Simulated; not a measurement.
# The ZnSe/CdS superlattice along [001]: levels across the interface, part 2 of 4

Aim: core levels and layer-resolved states across the ZnSe/CdS superlattice along [001]. Spin–orbit coupling is left out of the bands throughout.

DFT, LDA, plane-wave PAW, default files, scalar-relativistic.

So far: The structure; Relaxation.

### 3. Layer-resolved bands, DOS and potential

The main run: states along the in-plane path, weighed by the side they lie on, with the projected DOS and the planar potential.

Input file input.yaml:

```yaml
crystal:
  lattice:
    - [4.0075983931, 0.0, 0.0]
    - [0.0, 4.0075983931, 0.0]
    - [0.0, 0.0, 22.6477071767]
  atoms:
    - { symbol: Zn, position: [0.0, 0.0, -0.0032974972] }
    - { symbol: Se, position: [0.5, 0.0, 0.0566419581] }
    - { symbol: Zn, position: [0.5, 0.5, 0.1165993863] }
    - { symbol: Se, position: [0.0, 0.5, 0.1766496142] }
    - { symbol: Zn, position: [0.0, 0.0, 0.2367336026] }
    - { symbol: Se, position: [0.5, 0.0, 0.2967864307] }
    - { symbol: Zn, position: [0.5, 0.5, 0.3569355932] }
    - { symbol: Se, position: [0.0, 0.5, 0.4164859905] }
    - { symbol: Cd, position: [0.0, 0.0, 0.4883566462] }
    - { symbol: S, position: [0.5, 0.0, 0.5533719145] }
    - { symbol: Cd, position: [0.5, 0.5, 0.6184579074] }
    - { symbol: S, position: [0.0, 0.5, 0.6834214481] }
    - { symbol: Cd, position: [0.0, 0.0, 0.7484245518] }
    - { symbol: S, position: [0.5, 0.0, 0.8133830051] }
    - { symbol: Cd, position: [0.5, 0.5, 0.8783889433] }
    - { symbol: S, position: [0.0, 0.5, 0.9437343126] }
kpoints:
  mp_grid: { grid: [6, 6, 1] }
scf:
  occupations: { method: fermi_dirac, width: 0.02 }
  n_extra_bands: 19
hamiltonian:
  xc: lda
  pseudopotentials: { kind: paw }
output:
  forces: true
  stress: true
  write_potential: true
  volumetric_format: []
  efg: { contact_densities: true }
  dos:
    projected: true
    de: 0.05
    e_range: [-30, 12]
    nscf_kmesh: { grid: [10, 10, 2] }
    method: { smearing: { sigma: 0.1, scheme: gaussian } }
  eigenstates:
    kpoints:
      - [0.5, 0.5, 0.0]
      - [0.46428571, 0.46428571, 0.0]
      - [0.42857143, 0.42857143, 0.0]
      - [0.39285714, 0.39285714, 0.0]
      - [0.35714286, 0.35714286, 0.0]
      - [0.32142857, 0.32142857, 0.0]
      # [... 26 more points ...]
      - [0.5, 0.4, 0.0]
      - [0.5, 0.45, 0.0]
    e_range: [-8.0, 6.0]
    unfold:
      supercell_matrix: [[1, 0, 0], [0, 1, 0], [0, 0, 1]]
      layers: { axis: 3, edges: [0.12193, 0.30257, 0.61821, 0.80257] }
```

Run with:

```sh
> dft run input.yaml --threads 4 --pin off --max-ram 10240MiB --backend cpu --events-out ev --progress --plain --runs-dir out
```

Numbers of over 12 decimals in the logs are rounded to 6 here.

What it wrote:

```text
[...]
Cd: output.efg is read without spin–orbit coupling, which moves field gradients at and beside such atoms by some per cent and up to a factor of two; PAW files take it under magnetization.noncollinear and magnetization.spin_orbit
[...]
Crystal: 16 atoms, lattice volume = 363.741 Å³
Basis set: ecut = 420 eV, 7107 PW (Γ)
Bands: 127, of which v1, the nominal top of the filled ones, is band 108 counted from 1 (107 counted from 0)
Symmetry: 4 space group operations
[...]
k-points: 16 of 36
[...]
SCF iter   1: F=—  HF=-70477.995891 eV  |F-HF|=—  |Δ(HF+E_count)|=         —  Δρ=7.23e-3  dr2=1.97e-1  ethr=1.77e-3  ⟨swp⟩=6.0  Hψ=7116  notcnv=0  defer=21
[...]
SCF iter   9: F=-70477.941062 eV  HF=-70477.941062 eV  |F-HF|=8.86e-9  |Δ(HF+E_count)|=   1.11e-7  Δρ=2.94e-6  dr2=2.92e-8  ethr=4.63e-11  ⟨swp⟩=12.6  Hψ=15769  notcnv=0
SCF 1 converged in 9 iterations: F = -70477.941062 eV  dr2 = 2.92e-8
[...]
NSCF: frozen V_eff on 72 k-points
[...]
SCF converged after 9 iterations
Free energy (F): -70477.941062 eV
[...]
Internal energy: -70477.941062 eV  (E = F + TS)
E sigma→0 (E₀):  -70477.941062 eV
Fermi energy:    7.765359 eV
[...]
--- Forces (eV/Å), atoms counted from 1 ---
  atom   1  Zn     0.00000000     0.00000000    -0.00765834
  atom   2  Se     0.00000000     0.00000000     0.00768657
  atom   3  Zn     0.00000000     0.00000000    -0.00634561
  atom   4  Se     0.00000000     0.00000000     0.00381768
  atom   5  Zn     0.00000000     0.00000000    -0.00152550
  atom   6  Se     0.00000000     0.00000000     0.00032072
  atom   7  Zn     0.00000000     0.00000000     0.00151609
  atom   8  Se     0.00000000     0.00000000     0.00226973
  atom   9  Cd     0.00000000     0.00000000    -0.00356590
  atom  10  S      0.00000000     0.00000000     0.00282578
  atom  11  Cd     0.00000000     0.00000000    -0.00233246
  atom  12  S      0.00000000     0.00000000     0.00166926
  atom  13  Cd     0.00000000     0.00000000    -0.00332014
  atom  14  S      0.00000000     0.00000000     0.00408450
  atom  15  Cd     0.00000000     0.00000000    -0.00337463
  atom  16  S      0.00000000     0.00000000     0.00391309
  max |Σ_I F_I| component: 1.92e-5 eV/Å
--- Stress (GPa, compression-positive) ---
       -0.180150       0.000000       0.000000
        0.000000      -0.415007       0.000000
        0.000000       0.000000       0.010304
  P = ⅓ Tr σ = -0.1950 GPa (-1.950 kbar)
--- PAW observables at the nuclei: V_zz in 10²¹ V/m², potentials from the cell's mean, atoms counted from 1 ---
  atom   1  Zn V_zz =    +1.836261   η = 0.2395   by run symmetry: allowed
            electrostatic potential = -3942.469310 V   contact ρ = 165743.553149 e/Å³
  atom   2  Se V_zz =    -1.061399   η = 0.3749   by run symmetry: allowed
            electrostatic potential = -4710.050850 V   contact ρ = 261617.717859 e/Å³
  atom   3  Zn V_zz =    +0.738078   η = 0.0811   by run symmetry: allowed
            electrostatic potential = -3942.497520 V   contact ρ = 165745.357528 e/Å³
  atom   4  Se V_zz =    -1.497810   η = 0.0286   by run symmetry: allowed
            electrostatic potential = -4710.036130 V   contact ρ = 261617.855310 e/Å³
  atom   5  Zn V_zz =    +0.751210   η = 0.0635   by run symmetry: allowed
            electrostatic potential = -3942.498327 V   contact ρ = 165745.398883 e/Å³
  atom   6  Se V_zz =    -1.607062   η = 0.1020   by run symmetry: allowed
            electrostatic potential = -4710.037307 V   contact ρ = 261618.059590 e/Å³
  atom   7  Zn V_zz =    +0.707779   η = 0.4210   by run symmetry: allowed
            electrostatic potential = -3942.498467 V   contact ρ = 165745.251893 e/Å³
  atom   8  Se V_zz =    -4.531695   η = 0.3517   by run symmetry: allowed
            electrostatic potential = -4710.108750 V   contact ρ = 261619.125474 e/Å³
  atom   9  Cd V_zz =    -2.621502   η = 0.5938   by run symmetry: allowed
            electrostatic potential = -7704.427503 V   contact ρ = 1031726.079114 e/Å³
  atom  10  S  V_zz =    +0.730811   η = 0.1917   by run symmetry: allowed
            electrostatic potential = -1634.205676 V   contact ρ = 19603.029320 e/Å³
  atom  11  Cd V_zz =    -1.219934   η = 0.1075   by run symmetry: allowed
            electrostatic potential = -7704.432123 V   contact ρ = 1031721.606246 e/Å³
  atom  12  S  V_zz =    +0.823205   η = 0.0159   by run symmetry: allowed
            electrostatic potential = -1634.218542 V   contact ρ = 19602.964971 e/Å³
  atom  13  Cd V_zz =    -1.237246   η = 0.0079   by run symmetry: allowed
            electrostatic potential = -7704.432658 V   contact ρ = 1031721.532095 e/Å³
  atom  14  S  V_zz =    +0.889545   η = 0.0795   by run symmetry: allowed
            electrostatic potential = -1634.219153 V   contact ρ = 19602.921454 e/Å³
  atom  15  Cd V_zz =    -1.157822   η = 0.5783   by run symmetry: allowed
            electrostatic potential = -7704.424800 V   contact ρ = 1031722.053010 e/Å³
  atom  16  S  V_zz =    +2.075251   η = 0.1040   by run symmetry: allowed
            electrostatic potential = -1634.130457 V   contact ρ = 19602.645016 e/Å³
--- Band table (eV; the first three rows and the last of 16) ---
  k-point 0: bands = [... 104 lower, 6.8055, 7.1677, 7.2349, 7.3177, 8.2117, 9.5414, 9.5533, 10.1103, ... 15 higher]
  k-point 1: bands = [... 104 lower, 6.7635, 6.8697, 7.0709, 7.1401, 9.2200, 9.7033, 9.9496, 10.4756, ... 15 higher]
  k-point 2: bands = [... 104 lower, 6.5436, 6.5887, 6.6257, 6.8186, 9.8979, 9.9459, 10.2115, 10.2606, ... 15 higher]
  k-point 15: bands = [... 104 lower, 5.0022, 5.0530, 5.0567, 5.0584, 10.1700, 10.1822, 10.9302, 10.9808, ... 15 higher]
```

The job ended after 3.5 min (4 threads of Arm Neoverse V2, shared host; peak memory 2.5 GiB).

The column dr2 measures how far the density is from self-consistency, as an energy; F and HF (Harris–Foulkes) agree once it is small.

Numbers from this step:

* gap on the k-mesh: 0.8940 eV
* zero of energy: valence-band maximum
* share of occupied states in no projected shell: 0.0113 of the occupied states in the window

A(k,E), total over k along the path and E. Zero: valence-band maximum.

Ten even steps from '0' (0.1 eV⁻¹) to '9' (24.3 eV⁻¹), each cell a mean:
```
11111111121111011112211112332211111
01221112332100100121000000011122210
22123332122211111100000000112221122
33332211111222222111111100123333333
11110000100012221111111122110001111
00000000000111111111111111000000000
00000000000000000000000000000000000
00000000000000000000000000000000000
00000000000000000000000000000000000
00000000000001110000000000000000000
00000000112223232222211110000000000
00000012222221111122334444321000000
00013332211123232222222223343321000
34543211223333332321111100123334543
54322223332111111121100011111233345
00011122101100000110110000000000000
00111111110011111001011011111111000
22222221111100000111221222222233222
21111000000000000000011211111111122
21111111110000000001111111111111112
99999999998888888889999999999999999
33332222223333333332222222222333333
```
Columns: k along the path (Å⁻¹) from 0 to 2.68; rows upwards: E (eV) from -7.25 to 5.78.

A(k,E), ZnSe middle over k along the path and E. Zero: valence-band maximum.

Values in eV⁻¹, 12 rows by 16 columns, each cell a mean:
```
0.8 0.8 0.4 0.9 1.0 0.5 0.5 0.5 0.8 0.4 0.2 0.4 1.1 1.0 1.0 0.8
1.0 1.0 1.4 1.2 1.3 1.2 0.8 0.9 0.4 0.2 0.4 0.4 0.8 1.1 0.8 1.0
0.7 0.6 0.2 0.1 0.4 0.8 1.0 0.9 0.9 0.9 0.7 0.6 0.5 0.3 0.6 0.7
0.1 0.0 0.0 0.0 0.1 0.3 0.4 0.3 0.2 0.1 0.2 0.2 0.0 0.0 0.0 0.1
0.0 0.0 0.0 0.0 0.0 0.1 0.2 0.1 0.1 0.0 0.0 0.0 0.0 0.0 0.0 0.0
0.0 0.0 0.1 0.3 0.7 1.0 1.1 1.1 1.0 0.7 0.3 0.2 0.1 0.1 0.0 0.0
0.1 0.4 1.1 1.1 0.9 1.0 1.0 1.0 1.0 1.4 1.8 2.0 1.6 1.0 0.3 0.1
2.2 1.7 1.0 1.0 1.4 1.3 1.2 1.2 1.0 0.6 0.5 0.5 0.9 1.5 1.9 2.2
0.4 0.7 0.9 1.0 0.6 0.4 0.3 0.4 0.5 0.6 0.3 0.1 0.1 0.2 0.5 0.4
1.1 1.2 1.1 0.8 0.6 0.5 0.5 0.5 0.7 0.9 0.8 0.9 1.0 1.2 1.3 1.1
1.7 1.5 1.2 1.0 0.9 0.8 0.8 0.8 0.9 1.1 1.4 1.4 1.4 1.4 1.5 1.7
4.3 4.4 4.6 4.8 4.9 4.9 5.0 5.0 4.9 4.8 4.8 4.9 4.8 4.6 4.4 4.3
```
Columns: k along the path (Å⁻¹) from 0 to 2.68; rows upwards: E (eV) from -7.25 to 5.78.

A(k,E), CdS middle over k along the path and E. Zero: valence-band maximum.

Ten even steps from '0' (0.02 eV⁻¹) to '9' (2.94 eV⁻¹), each cell a mean:
```
11001222232221112223443323443211111
11331234644201110232100000022334211
44345542122233333200000000113342344
55444432112321111222112111224544555
11211111210022222111111233221012211
00000000011111111112222111100000000
00000000000100100110000000000000000
00000000000010001000000000000000000
00000000000000100000000000000000000
00000000000000100000000000000000000
00000000011234444432210000000000000
00000012444432222334556666410000000
00013554322244444343443344676420000
45776332445544444422122211235767754
98654445442112221122110111111245689
00111222111100000111211000000000000
11223222211111111112021122222222111
55543322221110001122333344444445555
00000000000000000000001111110000000
00000000000000000000000000000000000
00000000000000000000000000000000000
66654432211000000011222222334556666
```
Columns: k along the path (Å⁻¹) from 0 to 2.68; rows upwards: E (eV) from -7.25 to 5.78.

Peaks of A(k,E) at the labelled points: for each region the eleven nearest the zero at most, each over 6 % of that point's highest, less those above the energy where the solved bands run out; weight and spread sum the levels within three half widths or 0.3 eV, so near peaks share levels. Peaks of the spectral function, the first 40 of 92 rows:

| point | weight on | E (eV) | A (1/eV) | weight near the peak | rms spread of levels (eV) |
| --- | --- | --- | --- | --- | --- |
| M | total | -6.47 | 29.64 | 17 | 0.142 |
| M | total | -4.99 | 10.75 | 4 | 0.091 |
| M | total | -4.47 | 10.99 | 4 | 0.079 |
| M | total | -2.83 | 16.36 | 12 | 0.122 |
| M | total | -2.59 | 27.3 | 13 | 0.151 |
| M | total | -2.27 | 14.9 | 6 | 0.135 |
| M | total | 2.87 | 6.676 | 2 | 0.006 |
| M | total | 3.71 | 16.86 | 6 | 0.044 |
| M | total | 4.37 | 12.75 | 4 | 0.022 |
| M | total | 5.25 | 7.134 | 3 | 0.112 |
| M | total | 5.51 | 6.324 | 4 | 0.143 |
| M | ZnSe middle | -6.45 | 10.07 | 5.407 | 0.134 |
| M | ZnSe middle | -6.09 | 5.356 | 2.911 | 0.122 |
| M | ZnSe middle | -4.99 | 4.744 | 1.486 | 0.025 |
| M | ZnSe middle | -2.83 | 3.074 | 1.89 | 0.126 |
| M | ZnSe middle | -2.59 | 4.065 | 2.081 | 0.163 |
| M | ZnSe middle | -2.27 | 3.865 | 1.327 | 0.108 |
| M | ZnSe middle | 2.87 | 1.208 | 0.361 | 0.006 |
| M | ZnSe middle | 3.69 | 2.982 | 1.068 | 0.045 |
| M | ZnSe middle | 4.37 | 1.759 | 0.542 | 0.021 |
| M | ZnSe middle | 5.25 | 1.638 | 0.685 | 0.112 |
| M | ZnSe middle | 5.51 | 1.476 | 0.943 | 0.146 |
| M | CdS middle | -7.07 | 4.114 | 1.46 | 0.039 |
| M | CdS middle | -4.49 | 4.348 | 1.379 | 0.018 |
| M | CdS middle | -2.61 | 6.686 | 2.636 | 0.117 |
| M | CdS middle | 2.87 | 1.199 | 0.358 | 0.006 |
| M | CdS middle | 3.69 | 3.202 | 1.075 | 0.035 |
| M | CdS middle | 4.35 | 3.136 | 0.982 | 0.016 |
| M | CdS middle | 5.25 | 0.946 | 0.383 | 0.111 |
| M | CdS middle | 5.49 | 0.717 | 0.477 | 0.141 |
| Γ | total | -2.87 | 7.119 | 2 | 0.007 |
| Γ | total | -2.41 | 6.327 | 3 | 0.166 |
| Γ | total | -2.09 | 12.71 | 4 | 0.031 |
| Γ | total | -1.39 | 19.5 | 6 | 0.01 |
| Γ | total | -0.55 | 12.41 | 4 | 0.032 |
| Γ | total | -0.09 | 8.104 | 3 | 0.061 |
| Γ | total | 0.89 | 3.503 | 1 | 0 |
| Γ | total | 2.23 | 6.733 | 2 | 0.006 |
| Γ | total | 2.81 | 4.581 | 2 | 0.113 |
| Γ | total | 3.13 | 6.781 | 3 | 0.093 |

The DOS has structure finer than the step of the table below, so its rows give means over 1 eV, whole bins alone (the curve runs from -15.2 to 6.03 eV). Peaks (eV: height): total -12.5: 36.2, -8.1: 60.2, -7.7: 65.4, -6.4: 79.7; Zn 3d -6.4: 77.4; Cd 4d -8.1: 55.4, -7.7: 63.7; S 3p -8.1: 4.15, -4.6: 5.41, -1.9: 7.63, -1.4: 7.46; Se 4p -6.7: 4.82, -4.9: 5.09, -1.8: 6.50, -1.3: 6.24.

* holds the states left over by the projection beside any projected weight of its own, shared among the starred shells. Table of DOS by E, zero at the valence-band maximum; means over each step; 7 of 11 lines; values in states/eV/cell:

| E (eV) | total | Zn 3d | Cd 4d | S 3p | Se 4p | S 3s | Se 4s |
| --- | --- | --- | --- | --- | --- | --- | --- |
| -14 | 0.0249 | 0 | 0 | 1.5e-5 | 6.2e-5 | 0.00104 | 0.0162 |
| -13 | 8.86 | 0.143 | 0.231 | 0.00864 | 0.0330 | 2.68 | 4.55 |
| -12 | 7.12 | 0.124 | 0.447 | 0.00445 | 0.00686 | 3.87 | 2.34 |
| -11 | 0 | 0 | 0 | 0 | 0 | 0 | 0 |
| -10 | 0 | 0 | 0 | 0 | 0 | 0 | 0 |
| -9 | 3.4e-4 | 0 | 3.1e-4 | 3.0e-5 | 0 | 0 | 0 |
| -8 | 35.3 | 0.141 | 33.3 | 1.34 | 0.179 | 0.0843 | 0.0340 |
| -7 | 23.2 | 17.0 | 4.18 | 0.238 | 1.15 | 0.315 | 0.0111 |
| -6 | 21.5 | 20.6 | 0.144 | 0.0973 | 0.343 | 0.0418 | 0.123 |
| -5 | 7.49 | 0.435 | 0.119 | 1.99 | 2.62 | 0.0714 | 0.119 |
| -4 | 5.73 | 0.336 | 0.256 | 2.09 | 1.28 | 0.187 | 0.165 |
| -3 | 8.40 | 0.325 | 0.287 | 3.58 | 3.22 | 0.113 | 0.103 |
| -2 | 14.1 | 0.399 | 0.476 | 6.54 | 5.67 | 0.0658 | 0.0622 |
| -1 | 10.9 | 0.357 | 0.393 | 4.44 | 5.11 | 0.0244 | 0.0263 |
| 0 | 1.42 | 0.0655 | 0.0395 | 0.334 | 0.931 | 0.00218 | 0.00155 |
| 1 | 0.0644 | 2.7e-4 | 2.5e-4 | 0.00657 | 0.00617 | 0.0108 | 0.00415 |
| 2 | 0.738 | 0.00158 | 0.00215 | 0.109 | 0.0636 | 0.0854 | 0.0332 |
| 3 | 5.51 | 0.00935 | 0.00836 | 0.535 | 0.471 | 0.220 | 0.157 |
| 4 | 10.6 | 0.0178 | 0.0176 | 0.983 | 1.03 | 0.133 | 0.160 |
| 5 | 8.56 | 0.00969 | 0.0126 | 0.639 | 0.576 | 0.0229 | 0.0290 |

Sums over each group's atoms; a table of it gives point samples, which can step over narrow peaks. Table of DOS of the group by E, zero at the valence-band maximum; 7 of 16 lines; values in states/eV:

| E (eV) | other atoms: Zn 3d | other atoms: Cd 4d | other atoms: S 3p | other atoms: Se 4p | ZnSe middle: Zn 3d | CdS middle: Cd 4d | other atoms: S 3s |
| --- | --- | --- | --- | --- | --- | --- | --- |
| -14 | 0 | 0 | 0 | 0 | 0 | 0 | 0 |
| -13 | 0.0475 | 0.0351 | 0.00478 | 0.0247 | 0.0191 | 0.00418 | 0.752 |
| -12 | 0.00330 | 0.0121 | 7.0e-5 | 7.0e-5 | 5.7e-4 | 0.00469 | 0.110 |
| -11 | 0 | 0 | 0 | 0 | 0 | 0 | 0 |
| -10 | 0 | 0 | 0 | 0 | 0 | 0 | 0 |
| -9 | 0 | 0 | 0 | 0 | 0 | 0 | 0 |
| -8 | 0.135 | 34.1 | 1.94 | 0.302 | 0.00152 | 10.6 | 0.0440 |
| -7 | 0.864 | 2.01 | 0.0555 | 0.0781 | 0.253 | 1.05 | 0.196 |
| -6 | 4.48 | 0.0561 | 0.0376 | 0.0691 | 1.89 | 0.00338 | 0.0260 |
| -5 | 0.409 | 0.0730 | 1.28 | 2.68 | 0.142 | 0.0119 | 0.0525 |
| -4 | 0.230 | 0.169 | 1.19 | 0.878 | 0.0705 | 0.0581 | 0.132 |
| -3 | 0.294 | 0.244 | 3.18 | 2.97 | 0.0960 | 0.0772 | 0.0865 |
| -2 | 0.312 | 0.370 | 5.11 | 4.36 | 0.0975 | 0.145 | 0.0622 |
| -1 | 0.295 | 0.292 | 3.31 | 4.15 | 0.0983 | 0.102 | 0.0170 |
| 0 | 0.0270 | 0.0173 | 0.116 | 0.425 | 0.0107 | 0.00217 | 8.2e-4 |
| 1 | 0 | 0 | 2.8e-4 | 3.0e-4 | 0 | 0 | 0.00286 |
| 2 | 8.0e-4 | 0.00117 | 0.0498 | 0.0297 | 2.2e-4 | 4.6e-4 | 0.0428 |
| 3 | 0.00730 | 0.00650 | 0.401 | 0.371 | 0.00234 | 0.00198 | 0.176 |
| 4 | 0.0157 | 0.0142 | 0.804 | 0.940 | 0.00548 | 0.00479 | 0.0967 |
| 5 | 0.00748 | 0.00908 | 0.486 | 0.489 | 0.00239 | 0.00306 | 0.0157 |

This run's widths, added to any smearing of the DOS itself: Gaussian 0.15 eV, Lorentzian 0.1 eV plus 0.08 an eV of depth. Table of intensity by binding energy, zero at the valence-band maximum; values in % of the maximum within 13 eV:

| binding energy (eV) | 21.2 eV | 40.8 eV | 1486.7 eV | 5414.7 eV | 5950 eV |
| --- | --- | --- | --- | --- | --- |
| -1 | 1.76 | 0.348 | 0.551 | 0.752 | 0.791 |
| 0 | 12.1 | 0.865 | 1.90 | 3.07 | 3.23 |
| 1 | 85.3 | 4.41 | 10.8 | 17.6 | 18.5 |
| 2 | 97.5 | 5.23 | 12.5 | 20.4 | 21.6 |
| 3 | 59.5 | 3.91 | 9.03 | 15.6 | 16.7 |
| 4 | 28.8 | 3.55 | 7.36 | 14.2 | 15.5 |
| 5 | 38.6 | 5.08 | 10.8 | 18.8 | 20.3 |
| 6 | 21.9 | 14.5 | 27.8 | 18.3 | 18.4 |
| 7 | 31.3 | 36.5 | 47.4 | 39.9 | 40.0 |
| 8 | 47.2 | 92.3 | 92.1 | 92.3 | 92.2 |
| 9 | 7.45 | 13.2 | 13.8 | 14.8 | 15.0 |
| 10 | 2.50 | 4.10 | 4.94 | 7.11 | 7.53 |
| 11 | 1.31 | 2.40 | 4.11 | 9.90 | 11.0 |
| 12 | - | 3.68 | 10.8 | 37.0 | 41.8 |
| 13 | - | 3.28 | 11.8 | 44.9 | 51.0 |
| 14 | - | 1.09 | 3.14 | 11.0 | 12.4 |
| 15 | - | 0.592 | 1.35 | 4.10 | 4.61 |

Maxima picked by a test of local sharpness, so broad peaks and shoulders can be missing; peaks within 0.45 eV of a curve's cut are left out. Valence peaks, by row:

| photon energy (eV) | binding energy (eV) | height (% of the maximum within 13 eV) | main shell | its share (%) |
| --- | --- | --- | --- | --- |
| 21.2 | 7.847 | 50.35 | Cd 4d | 79.47 |
| 21.2 | 6.547 | 44.43 | Zn 3d | 49.98 |
| 21.2 | 4.697 | 46.57 | Se 4p | 61.12 |
| 21.2 | 1.847 | 100 | Se 4p | 60.83 |
| 21.2 | 1.347 | 98.41 | Se 4p | 62.59 |
| 40.8 | 12.45 | 5.035 | Cd 4d | 45.46 |
| 40.8 | 7.847 | 100 | Cd 4d | 98.43 |
| 1487 | 12.5 | 17.07 | Se 4s | 42.1 |
| 1487 | 7.797 | 100 | Cd 4d | 95.34 |
| 1487 | 6.547 | 57.08 | Zn 3d | 74.59 |
| 1487 | 4.797 | 11.4 | Se 4p | 28.17 |
| 1487 | 1.847 | 12.7 | Se 4p | 51.82 |
| 5415 | 12.55 | 62.66 | Se 4s | 59.44 |
| 5415 | 7.797 | 100 | Cd 4d | 94.85 |
| 5415 | 4.697 | 22.31 | Se 4p | 28.57 |
| 5415 | 1.847 | 20.71 | Se 4p | 65.8 |
| 5415 | 1.347 | 19.84 | Se 4p | 69.54 |
| 5950 | 12.55 | 70.92 | Se 4s | 60.53 |
| 5950 | 7.797 | 100 | Cd 4d | 94.48 |
| 5950 | 4.697 | 24.43 | Se 4p | 27.59 |
| 5950 | 1.847 | 21.84 | Se 4p | 65.95 |
| 5950 | 1.347 | 20.86 | Se 4p | 69.94 |

(Part 2 of 4 ends here.)

[Logs are printed without paths, hosts, clocks, repeated set-up lines and the standing remarks that a program may print on its own settings, such as how far it seeks lower states.]

[Hosts, paths, dates, database ids (printed as entryN), source tags and the programs' standing remarks are cut or masked in the printed files.]

[Maps of the electrostatic potential energy from the program leave out the sawtooth potential of an applied field or a dipole correction, so their vacuum need not be flat; work functions include it.]
